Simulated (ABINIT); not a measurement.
# SnS2 (P-3m1): a self-consistent loop beyond G0W0, cycle by cycle, part 3 of 3

Aim: iterate the self-energy on SnS2 (P-3m1) and follow the gap from cycle to cycle.

ABINIT 10.8.3; PBE and many-body steps on it, plane waves. Known limits of the many-body steps: not at the basis limit; no spin-orbit coupling; coarse k mesh.

So far. Step 8 (evGW0, cycle 4): Against the cycle before, the gap moves by −0.003 eV. Step 11 (evGW, cycle 1): Against G0W0 in ABINIT (3×3×2 mesh, 194 bands, screening to 163.3 eV, Godby-Needs plasmon pole), the gap moves by +0.258 eV.

## (13) Screening, 3×3×2 mesh, 194 bands, screening to 163.3 eV

This step: RPA screening on PBE from quasiparticle energies, plane waves, norm-conserving pseudopotentials.

Input file run.abi:

```
acell 3*1.0 Angstrom
rprim 
  3.645599877581 0.000000028408 0.000000000000
  -1.822799963392 3.157182091815 0.000000000000
  0.000000000000 0.000000000000 5.893400000000
ntypat 2
znucl 50 16
natom 3
typat 1 2 2
xred 
  -0.000000000000 0.000000000000 0.000000000000
  0.333333333333 0.666666666667 0.252241545298
  0.666666666667 0.333333333333 0.747758454702
pp_dirpath "pseudos"
pseudos "Sn.upf, S.upf"
ecut 38
ngkpt 3 3 2
nshiftk 1
shiftk 0 0 0
kptopt 1
chksymbreak 0
istwfk *1
occopt 1
irdwfk 1
optdriver 3
nband 194
ecuteps 6
inclvkb 2
awtr 1
symchi 1
irdqps 1
gwcalctyp 10
nqptdm 5
qptdm 
  0.3333333333 0.0000000000 0.0000000000
  0.3333333333 0.3333333333 0.0000000000
  0.0000000000 0.0000000000 0.5000000000
  0.3333333333 0.0000000000 0.5000000000
  0.3333333333 0.3333333333 0.5000000000
indata_prefix "in"
outdata_prefix "out"
tmpdata_prefix "tmp"
```

Input file mrgscr.stdin:

```
2
merged
q0_SCR
out_SCR
1
```

Command:

```
$ OMP_NUM_THREADS=1 mpirun -n 8 abinit run.abi > log; mrgscr < mrgscr.stdin
```

Log:

```text
.Version 10.8.3 of ABINIT. v10.8.2 released Aug 2026.

 Symmetries : space group P-3 m 1 (#164); Bravais hP (primitive hexag.)
[... echo of the input left out ...]
== DATASET  1 ==================================================================
-   mpi_nproc: 8, omp_nthreads: 1 (-1 if OMP is not activated)

--- !DatasetInfo
iteration_state: {dtset: 1, }
dimensions: {natom: 3, nkpt: 6, mband: 194, nsppol: 1, nspinor: 1, nspden: 1, mpw: 5179, }
cutoff_energies: {ecut:  38.0, pawecutdg:  -1.0, }
[...]
q-point number  1        q = ( 0.333333, 0.000000, 0.000000) [r.l.u.]
--------------------------------------------------------------------------------
[... chi0 elements left out ...]
  Average fulfillment of the sum rule on Im[epsilon] for q-point    2 :     81.27  [%]

--------------------------------------------------------------------------------
  q-point number  2        q = ( 0.333333, 0.333333, 0.000000) [r.l.u.]
--------------------------------------------------------------------------------
[... chi0 elements left out ...]
  Average fulfillment of the sum rule on Im[epsilon] for q-point    3 :     78.84  [%]

 [... 3 further q-points ...]
```

Run time: 22 s. Hardware: 8 MPI ranks of Intel Xeon Platinum 8259CL at 2.50GHz (Skylake/Cascade Lake), shared host; peak memory 1.5 GiB.

Numbers from this step:

```
plasma frequency                    : 26.29 eV
plane waves in the screening matrix : 313
```

This screening reads the quasiparticle levels of the cycle before.

## (14) evGW, cycle 2

This step: evGW on PBE, plane waves, norm-conserving pseudopotentials.

run.abi, as its differences from that of step 13:

```diff
@@ -24,12 +24,10 @@
 irdwfk 1
-optdriver 3
+optdriver 4
 nband 194
-ecuteps 6
-inclvkb 2
-awtr 1
-symchi 1
-irdqps 1
 gwcalctyp 10
-nqptdm 5
-qptdm 
+ecutsigx 38
+symsigma 1
+nkptgw 6
+kptgw 
+  0.0000000000 0.0000000000 0.0000000000
   0.3333333333 0.0000000000 0.0000000000
@@ -39,2 +37,13 @@
   0.3333333333 0.3333333333 0.5000000000
+bdgw 
+  12 21
+  12 21
+  12 21
+  12 21
+  12 21
+  12 21
+ecuteps 6
+irdscr 1
+ppmodel 1
+irdqps 1
 indata_prefix "in"
```

Command:

```
$ OMP_NUM_THREADS=1 mpirun -n 8 abinit run.abi > log
```

Log:

```text
.Version 10.8.3 of ABINIT. v10.8.2 released Aug 2026.

 Symmetries : space group P-3 m 1 (#164); Bravais hP (primitive hexag.)
[... echo of the input left out ...]
== DATASET  1 ==================================================================
-   mpi_nproc: 8, omp_nthreads: 1 (-1 if OMP is not activated)

--- !DatasetInfo
iteration_state: {dtset: 1, }
dimensions: {natom: 3, nkpt: 6, mband: 194, nsppol: 1, nspinor: 1, nspden: 1, mpw: 5179, }
cutoff_energies: {ecut:  38.0, pawecutdg:  -1.0, }
[...]
.  kptgw no:  4; Maximum DeltaE = (  -0.002  -0.002) for band index:  1
.  kptgw no:  5; Maximum DeltaE = (  -0.004  -0.000) for band index:  4
.  kptgw no:  6; Maximum DeltaE = (  -0.009  -0.000) for band index:  1

== END DATASET(S) ==============================================================
================================================================================

 -outvars: echo values of variables after computation  --------
           etotal      0.0000000000E+00
            nband         194
             nkpt           6
          spgroup         164
 [... the other variables as echoed above ...]

 Calculation completed.
```

The job ended after 84 s (8 MPI ranks; peak memory 2 GiB; 11 min of CPU time).

Numbers from this step:

```yaml
quasiparticle_gap_on_the_mesh: 3.024 eV
gap_of_the_density_functional_on_the_mesh: 1.876 eV
k_of_the_valence_top: 0, 0, 0
k_of_the_conduction_bottom: 0.3333, 0, 0.5
least_direct_quasiparticle_gap_on_the_computed_points: 3.110 eV
```

Against the cycle before, the gap moves by +0.005 eV.

## (15) The runs together

Times are wall times on 8 MPI ranks of Intel Xeon Platinum 8259CL at 2.50GHz (Skylake/Cascade Lake), shared host, good to a factor of about two. A run's time includes the screening step that it read.

```tsv
run	mesh	bands	screening cutoff (eV)	DFT gap (eV)	gap on the mesh (eV)	direct (eV)	ε∞ used	time
G0W0	3×3×2	194	163.3	1.876	2.761	2.834	11.39	45 s
evGW0, cycle 1	3×3×2	194	163.3	1.876	3.012	3.091	11.39	2 min
evGW0, cycle 2	3×3×2	194	163.3	1.876	2.854	2.935	11.39	1.9 min
evGW0, cycle 3	3×3×2	194	163.3	1.876	2.876	2.956	11.39	2 min
evGW0, cycle 4	3×3×2	194	163.3	1.876	2.873	2.953	11.39	1.8 min
evGW, cycle 1	3×3×2	194	163.3	1.876	3.019	3.103	9.32	1.9 min
evGW, cycle 2	3×3×2	194	163.3	1.876	3.024	3.110	9.09	2 min
```

## (16) What came out

| Item | Value |
| --- | --- |
| G0W0 | 2.761 eV |
| evGW0, cycle 1 | 3.012 eV |
| evGW0, cycle 2 | 2.854 eV |
| evGW0, cycle 3 | 2.876 eV |
| evGW0, cycle 4 | 2.873 eV |
| evGW, cycle 1 | 3.019 eV |
| evGW, cycle 2 | 3.024 eV |
| known limits | not at the basis limit; no spin-orbit coupling; coarse k mesh |

**Reading.** Only the bands that the input lists are updated; the others, empty or deep, keep the functional's energies or take a rigid shift. The evGW loop starts from the last levels of evGW0, so its cycles and time come on top of those. evGW0 ends at 2.87 eV, +0.11 eV from G0W0, after 4 cycles that took 5.7 min beside the first screening; the last moved the gap by 0.003 eV. evGW ends at 3.02 eV, +0.26 eV from G0W0, after 2 cycles that took 3.9 min beside the first screening; the last moved the gap by 0.005 eV. The first cycle of evGW0 takes the full correction, without the factor Z, so it overshoots the one-shot value. Bands and cutoff are finite, so the gap is not at the basis limit. The miss can reach some tenths of an eV and take either sign; the mesh is an error of its own. A denser mesh or path gives a starting gap of 1.38 eV: the GW mesh misses a band edge, so its gaps are not the fundamental one. The 3×3×2 mesh is coarse for this cell, which bears on the long-range parts of exchange and screening. In the updated screening the q = 0 part is built from Kohn-Sham bands under a rigid shift, the other q from the quasiparticle levels. The many-body steps are scalar-relativistic: spin-orbit coupling is not in them.

[Paths, hosts, dates, memory and timing lines, banners, echoed tables and standing remarks are left out of the program output.]

[Logs are printed without paths, hosts, clocks, repeated set-up lines and the standing remarks that a program may print on its own settings, such as how far it seeks lower states.]

[Runs of the session that timed out or met a known fault of the program may be left out.]

[Hosts, paths, dates, database ids (printed as entryN), source tags and the programs' standing remarks are cut or masked in the printed files.]

[G0W0 gaps are taken among the corrected bands and points alone; a level outside them can change the order at an edge.]

[Where the unnamed code stands beside ABINIT at settings called matched, ABINIT's density can come from a denser mesh and the files from another edition; pairs whose starting gaps differed by over 0.03 eV were left out, so agreement reads better than it is.]
